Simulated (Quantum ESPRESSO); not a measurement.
# Bands by layer and vacuum level of bilayer MgCl2

How far below the vacuum do the levels of bilayer MgCl2 lie, and where along the normal do they sit?

Method: DFT, PBEsol, plane waves, ultrasoft GBRV pseudopotentials, scalar-relativistic, in Quantum ESPRESSO 7.5.

### Step 1. The starting structure

Symmetry: P-4m2, No. 115, tetragonal system. The conventional cell has a = 3.933 Å, b = 3.933 Å, c = 5.664 Å, α = 90.00°, β = 90.00°, γ = 90.00°. Nearest to Cl lie 2 Mg at 2.37 Å. Nearest to Mg lie 4 Cl at 2.37 Å. Farther neighbours and most contacts between anions are not listed.

Structure file:

```cif
data_structure
_symmetry_space_group_name_H-M 'P 1'
_symmetry_Int_Tables_number 1
_cell_length_a 3.9335
_cell_length_b 3.9335
_cell_length_c 5.6643
_cell_angle_alpha 90.000
_cell_angle_beta 90.000
_cell_angle_gamma 90.000
_cell_volume 87.64
loop_
_atom_site_label
_atom_site_type_symbol
_atom_site_fract_x
_atom_site_fract_y
_atom_site_fract_z
_atom_site_occupancy
Cl1 Cl 0.50000 0.00000 0.76503 1
Cl2 Cl 0.00000 0.50000 0.23497 1
Mg3 Mg 0.50000 0.50000 0.00000 1
```

### Step 2. The crystal that the slab is cut from

The crystal itself, as given and without relaxation, is the reference for what the surface changes.

scf.in reads:

```
&control
  calculation = 'scf'
  prefix = 'pes'
  outdir = './tmp'
  pseudo_dir = './pp'
  tprnfor = .true.
  tstress = .true.
/
&system
  ibrav = 0
  nat = 3
  ntyp = 2
  ecutwfc = 40.0
  ecutrho = 200.0
  occupations = 'smearing'
  nbnd = 16
  smearing = 'fd'
  degauss = 0.00147
/
&electrons
  conv_thr = 1.8e-08
  mixing_beta = 0.5
  electron_maxstep = 120
/
ATOMIC_SPECIES
Cl 35.4500 cl_pbesol_v1.4.uspp.F.UPF
Mg 24.3050 mg_pbesol_v1.4.uspp.F.UPF
CELL_PARAMETERS angstrom
 3.933483000 0.000000000 0.000000000
 0.000000000 3.933483000 0.000000000
 0.000000000 0.000000000 5.664335000
ATOMIC_POSITIONS crystal
Cl 0.500000000 0.000000000 0.765026000
Cl 0.000000000 0.500000000 0.234974000
Mg 0.500000000 0.500000000 0.000000000
K_POINTS automatic
6 6 4 0 0 0
```

Run with:

```sh
$ OMP_NUM_THREADS=1 mpirun -n 4 pw.x -nk 4 -in scf.in > scf.out
```

What it wrote:

```text
Program PWSCF v.7.5 starts

     This program is part of the open-source Quantum ESPRESSO suite
     for quantum simulation of materials; please cite
         "P. Giannozzi et al., J. Phys.:Condens. Matter 21 395502 (2009);
         "P. Giannozzi et al., J. Phys.:Condens. Matter 29 465901 (2017);
         "P. Giannozzi et al., J. Chem. Phys. 152 154105 (2020);
          URL
     in publications or presentations arising from this work. More details at

     Parallel version (MPI & OpenMP), running on       4 processor cores
     Number of MPI processes:                 4
     Threads/MPI process:                     1

     MPI processes distributed on     1 nodes
     164753 MiB available memory on the printing compute node when the environment starts

     Current dimensions of program PWSCF are:
     Max number of different atomic species (ntypx) = 10
     Max number of k-points (npk) =  40000
     Max angular momentum in pseudopotentials (lmaxx) =  4
     Message from routine setup:
     using ibrav=0 with symmetry is DISCOURAGED, use correct ibrav instead

     K-points division:     npool     =       4
     Subspace diagonalization in iterative solution of the eigenvalue problem:
     a serial algorithm will be used

     G-vector sticks info
     --------------------
     sticks:   dense  smooth     PW     G-vecs:    dense   smooth      PW
     Sum         877     697    221                28245    20123    3435

     Using Slab Decomposition

     bravais-lattice index     =            0
     lattice parameter (alat)  =       7.4332  a.u.
     unit-cell volume          =     591.4256 (a.u.)^3
     number of atoms/cell      =            3
     number of atomic types    =            2
     number of electrons       =        24.00
     number of Kohn-Sham states=           16
     kinetic-energy cutoff     =      40.0000  Ry
     charge density cutoff     =     200.0000  Ry
     scf convergence threshold =      1.8E-08
     mixing beta               =       0.5000
     number of iterations used =            8  plain     mixing
     Exchange-correlation= SLA  PW   PSX  PSC
                           (   1   4  10   8   0   0   0)

     celldm(1)=   7.433206  celldm(2)=   0.000000  celldm(3)=   0.000000
     celldm(4)=   0.000000  celldm(5)=   0.000000  celldm(6)=   0.000000

     crystal axes: (cart. coord. in units of alat)
               a(1) = (   1.000000   0.000000   0.000000 )
               a(2) = (   0.000000   1.000000   0.000000 )
               a(3) = (   0.000000   0.000000   1.440030 )

     reciprocal axes: (cart. coord. in units 2 pi/alat)
               b(1) = (  1.000000  0.000000  0.000000 )
               b(2) = (  0.000000  1.000000  0.000000 )
               b(3) = (  0.000000  0.000000  0.694430 )

     PseudoPot. # 1 for Cl read from file:
     ./pp/cl_pbesol_v1.4.uspp.F.UPF
     Pseudo is Ultrasoft + core correction, Zval =  7.0
     Generated by new atomic code, or converted to UPF format
     Using radial grid of  909 points,  6 beta functions with:
                l(1) =   0
                l(2) =   0
                l(3) =   1
                l(4) =   1
                l(5) =   2
                l(6) =   2
     Q(r) pseudized with  8 coefficients,  rinner =    1.300   1.300   1.300
                                                       1.300   1.300

     PseudoPot. # 2 for Mg read from file:
     ./pp/mg_pbesol_v1.4.uspp.F.UPF
     Pseudo is Ultrasoft, Zval = 10.0
     Generated by new atomic code, or converted to UPF format
     Using radial grid of  821 points,  7 beta functions with:
                l(1) =   0
                l(2) =   0
                l(3) =   0
                l(4) =   1
                l(5) =   1
                l(6) =   2
                l(7) =   2
     Q(r) pseudized with  8 coefficients,  rinner =    1.200   1.200   1.200
                                                       1.200   1.200

     atomic species   valence    mass     pseudopotential
     Cl                7.00    35.45000     Cl( 1.00)
     Mg               10.00    24.30500     Mg( 1.00)

      8 Sym. Ops. (no inversion) found

   Cartesian axes

     site n.     atom                  positions (alat units)
         1        Cl     tau(   1) = (   0.5000000   0.0000000   1.1016607  )
         2        Cl     tau(   2) = (   0.0000000   0.5000000   0.3383697  )
         3        Mg     tau(   3) = (   0.5000000   0.5000000   0.0000000  )

     number of k points=    30  Fermi-Dirac smearing, width (Ry)=  0.0015
                       cart. coord. in units 2pi/alat
        k(    1) = (   0.0000000   0.0000000   0.0000000), wk =   0.0138889
        k(    2) = (   0.0000000   0.0000000   0.1736074), wk =   0.0277778
        k(    3) = (   0.0000000   0.0000000  -0.3472149), wk =   0.0138889
        k(    4) = (   0.0000000   0.1666667   0.0000000), wk =   0.0555556
        k(    5) = (   0.0000000   0.1666667   0.1736074), wk =   0.1111111
        k(    6) = (   0.0000000   0.1666667  -0.3472149), wk =   0.0555556
        k(    7) = (   0.0000000   0.3333333   0.0000000), wk =   0.0555556
        k(    8) = (   0.0000000   0.3333333   0.1736074), wk =   0.1111111
        k(    9) = (   0.0000000   0.3333333  -0.3472149), wk =   0.0555556
        k(   10) = (   0.0000000  -0.5000000   0.0000000), wk =   0.0277778
        k(   11) = (   0.0000000  -0.5000000   0.1736074), wk =   0.0555556
        k(   12) = (   0.0000000  -0.5000000  -0.3472149), wk =   0.0277778
        k(   13) = (   0.1666667   0.1666667   0.0000000), wk =   0.0555556
        k(   14) = (   0.1666667   0.1666667   0.1736074), wk =   0.1111111
        k(   15) = (   0.1666667   0.1666667  -0.3472149), wk =   0.0555556
        k(   16) = (   0.1666667   0.3333333   0.0000000), wk =   0.1111111
[...]
k(   23) = (   0.3333333   0.3333333   0.1736074), wk =   0.1111111
        k(   24) = (   0.3333333   0.3333333  -0.3472149), wk =   0.0555556
        k(   25) = (   0.3333333  -0.5000000   0.0000000), wk =   0.0555556
        k(   26) = (   0.3333333  -0.5000000   0.1736074), wk =   0.1111111
        k(   27) = (   0.3333333  -0.5000000  -0.3472149), wk =   0.0555556
        k(   28) = (  -0.5000000  -0.5000000   0.0000000), wk =   0.0138889
        k(   29) = (  -0.5000000  -0.5000000   0.1736074), wk =   0.0277778
        k(   30) = (  -0.5000000  -0.5000000  -0.3472149), wk =   0.0138889

     Dense  grid:    28245 G-vectors     FFT dimensions: (  36,  36,  50)

     Smooth grid:    20123 G-vectors     FFT dimensions: (  30,  30,  45)

[...]
negative rho (up, down):  3.113E-02 0.000E+00

     total cpu time spent up to now is        1.8 secs

     total energy              =    -191.90731651 Ry
     estimated scf accuracy    <       0.00879967 Ry

     iteration #  3     ecut=    40.00 Ry     beta= 0.50
     Davidson diagonalization with overlap
     ethr =  3.67E-05,  avg # of iterations =  6.7

     negative rho (up, down):  3.068E-02 0.000E+00

     total cpu time spent up to now is        2.3 secs

     total energy              =    -191.90803787 Ry
     estimated scf accuracy    <       0.00138443 Ry

     iteration #  4     ecut=    40.00 Ry     beta= 0.50
     Davidson diagonalization with overlap
     ethr =  5.77E-06,  avg # of iterations =  2.9

     negative rho (up, down):  3.056E-02 0.000E+00

     total cpu time spent up to now is        2.7 secs

     total energy              =    -191.90815556 Ry
     estimated scf accuracy    <       0.00011079 Ry

     iteration #  5     ecut=    40.00 Ry     beta= 0.50
     Davidson diagonalization with overlap
     ethr =  4.62E-07,  avg # of iterations =  3.1

     negative rho (up, down):  3.054E-02 0.000E+00

     total cpu time spent up to now is        3.1 secs

     total energy              =    -191.90816810 Ry
     estimated scf accuracy    <       0.00000343 Ry

     iteration #  6     ecut=    40.00 Ry     beta= 0.50
     Davidson diagonalization with overlap
     ethr =  1.43E-08,  avg # of iterations =  4.0

     negative rho (up, down):  3.051E-02 0.000E+00

     total cpu time spent up to now is        3.6 secs

     total energy              =    -191.90817022 Ry
     estimated scf accuracy    <       0.00000010 Ry

     iteration #  7     ecut=    40.00 Ry     beta= 0.50
     Davidson diagonalization with overlap
     ethr =  4.37E-10,  avg # of iterations =  2.5

     negative rho (up, down):  3.050E-02 0.000E+00

     total cpu time spent up to now is        4.0 secs

     End of self-consistent calculation

          k = 0.0000 0.0000 0.0000 (  2517 PWs)   bands (ev):

   -73.4582 -40.4350 -40.4122 -40.4122 -13.3691 -12.9053  -2.3795  -1.6477
    -1.6477  -0.6491  -0.3907  -0.3907   4.4265   5.9532   8.1644  10.2732

          k = 0.0000 0.0000 0.1736 (  2570 PWs)   bands (ev):

   -73.4582 -40.4350 -40.4122 -40.4122 -13.3274 -12.9516  -2.2295  -1.6221
    -1.6221  -0.9621  -0.4286  -0.4286   4.9487   6.1109   8.3997  10.4161

          k = 0.0000 0.0000-0.3472 (  2558 PWs)   bands (ev):

   -73.4582 -40.4350 -40.4122 -40.4122 -13.2717 -13.0120  -1.9747  -1.5950
    -1.5950  -1.3617  -0.4680  -0.4680   5.6514   6.1534   8.8508   9.7465

          k = 0.0000 0.1667 0.0000 (  2529 PWs)   bands (ev):

   -73.4582 -40.4350 -40.4127 -40.4122 -13.3120 -12.9062  -2.3472  -1.9346
    -1.6056  -0.8043  -0.6071  -0.3794   4.9891   6.4005   8.4658   9.9006

          k = 0.0000 0.1667 0.1736 (  2541 PWs)   bands (ev):

   -73.4582 -40.4350 -40.4127 -40.4122 -13.2750 -12.9460  -2.3487  -1.8444
    -1.5850  -1.0568  -0.5287  -0.4082   5.3812   6.5646   8.6047   9.7139

          k = 0.0000 0.1667-0.3472 (  2546 PWs)   bands (ev):

   -73.4582 -40.4350 -40.4127 -40.4122 -13.2256 -12.9982  -2.3180  -1.8135
    -1.5635  -1.1818  -0.5482  -0.4379   5.9288   6.6350   8.7861   9.5327

          k = 0.0000 0.3333 0.0000 (  2525 PWs)   bands (ev):

   -73.4582 -40.4348 -40.4137 -40.4122 -13.1731 -12.9304  -2.7269  -1.8972
    -1.5170  -1.2599  -0.8578  -0.3593   6.0566   7.4342   8.4264   9.7053

          k = 0.0000 0.3333 0.1736 (  2530 PWs)   bands (ev):

   -73.4582 -40.4348 -40.4137 -40.4122 -13.1502 -12.9521  -2.8465  -1.9509
    -1.5080  -1.2247  -0.6712  -0.3678   6.0754   7.6041   8.3255   9.7631

          k = 0.0000 0.3333-0.3472 (  2528 PWs)   bands (ev):

[...]
k = 0.0000-0.5000 0.0000 (  2546 PWs)   bands (ev):

[...]
k = 0.0000-0.5000 0.1736 (  2498 PWs)   bands (ev):

[...]
k = 0.0000-0.5000-0.3472 (  2484 PWs)   bands (ev):

[...]
k = 0.1667 0.1667 0.0000 (  2531 PWs)   bands (ev):

[...]
k = 0.1667 0.1667 0.1736 (  2525 PWs)   bands (ev):

[...]
k = 0.1667 0.1667-0.3472 (  2554 PWs)   bands (ev):

[...]
k = 0.1667 0.3333 0.0000 (  2525 PWs)   bands (ev):

[...]
k = 0.1667 0.3333 0.1736 (  2527 PWs)   bands (ev):

[...]
k = 0.1667 0.3333-0.3472 (  2536 PWs)   bands (ev):

[...]
k = 0.1667-0.5000 0.0000 (  2528 PWs)   bands (ev):

[...]
k = 0.1667-0.5000 0.1736 (  2512 PWs)   bands (ev):

[...]
k = 0.1667-0.5000-0.3472 (  2512 PWs)   bands (ev):

[...]
k = 0.3333 0.3333 0.0000 (  2536 PWs)   bands (ev):

[...]
k = 0.3333 0.3333 0.1736 (  2525 PWs)   bands (ev):

[...]
k = 0.3333 0.3333-0.3472 (  2516 PWs)   bands (ev):

[...]
k = 0.3333-0.5000 0.0000 (  2512 PWs)   bands (ev):

[...]
k = 0.3333-0.5000 0.1736 (  2510 PWs)   bands (ev):

[...]
k = 0.3333-0.5000-0.3472 (  2520 PWs)   bands (ev):

   -73.4581 -40.4346 -40.4141 -40.4136 -12.9414 -12.9266  -3.0301  -2.2169
    -1.7724  -1.2225  -1.1197  -0.7609   7.3680   7.4235   8.0433   9.3450

          k =-0.5000-0.5000 0.0000 (  2492 PWs)   bands (ev):

   -73.4581 -40.4345 -40.4141 -40.4141 -12.9066 -12.9066  -3.2730  -1.9872
    -1.7463  -1.2508  -1.2508  -0.6356   6.2250   6.2250   7.5031   8.7522

          k =-0.5000-0.5000 0.1736 (  2544 PWs)   bands (ev):

   -73.4581 -40.4345 -40.4141 -40.4141 -12.9057 -12.9057  -3.1852  -2.1176
    -1.6467  -1.2965  -1.2965  -0.7770   6.6133   6.6133   7.8581   9.1265

          k =-0.5000-0.5000-0.3472 (  2496 PWs)   bands (ev):

   -73.4581 -40.4345 -40.4141 -40.4141 -12.9047 -12.9047  -3.0716  -2.2728
    -1.5016  -1.3407  -1.3407  -0.9629   7.1034   7.1034   8.3648   9.6992

     the Fermi energy is     2.7154 ev

!    total energy              =    -191.90817026 Ry
     estimated scf accuracy    <          7.1E-09 Ry
     smearing contrib. (-TS)   =       0.00000000 Ry
     internal energy E=F+TS    =    -191.90817026 Ry

     The total energy is F=E-TS. E is the sum of the following terms:
     one-electron contribution =    -150.30152991 Ry
     hartree contribution      =      76.98303088 Ry
     xc contribution           =     -35.36555371 Ry
     ewald contribution        =     -83.22411752 Ry

     convergence has been achieved in   7 iterations

     negative rho (up, down):  3.050E-02 0.000E+00

     Forces acting on atoms (cartesian axes, Ry/au):

     atom    1 type  1   force =     0.00000000    0.00000000    0.00445351
     atom    2 type  1   force =     0.00000000    0.00000000   -0.00445351
     atom    3 type  2   force =     0.00000000    0.00000000    0.00000000

     Total force =     0.006298     Total SCF correction =     0.000085

     Computing stress (Cartesian axis) and pressure

     negative rho (up, down):  3.050E-02 0.000E+00
          total   stress  (Ry/bohr**3)                   (kbar)     P=       -9.59
  -0.00007614   0.00000000   0.00000000          -11.20        0.00        0.00
   0.00000000  -0.00007614   0.00000000            0.00      -11.20        0.00
   0.00000000   0.00000000  -0.00004335            0.00        0.00       -6.38

     XML data file, charge density, pseudopotentials, collected wavefunctions

     Called by init_run:

     Called by electrons:

     Called by c_bands:

     Called by *egterg:

     Called by h_psi:
                                        0.00s GPU  (     315 calls)

     General routines

     Parallel routines

=------------------------------------------------------------------------------=
   JOB DONE.
=------------------------------------------------------------------------------=
```

It took 5.1 s on 4 MPI ranks of Arm Neoverse V2, shared host; 20 s of CPU time.

Numbers from this step:

- free energy: -2611.0437 eV
- Fermi energy: 2.715 eV
- pressure: -0.959 GPa
- gap on the k-mesh: 4.772 eV

At this level the gap is 4.77 eV on the k-mesh of the self-consistent run, which can miss the band edges.

[end of part 1 of 6]

[Logs are printed without paths, hosts, clocks, repeated set-up lines and the standing remarks that a program may print on its own settings, such as how far it seeks lower states.]

[Hosts, paths, dates, database ids (printed as entryN), source tags and the programs' standing remarks are cut or masked in the printed files.]

[Maps of the electrostatic potential energy from the unnamed code leave out the sawtooth potential of an applied field or a dipole correction, so their vacuum need not be flat; work functions include it.]
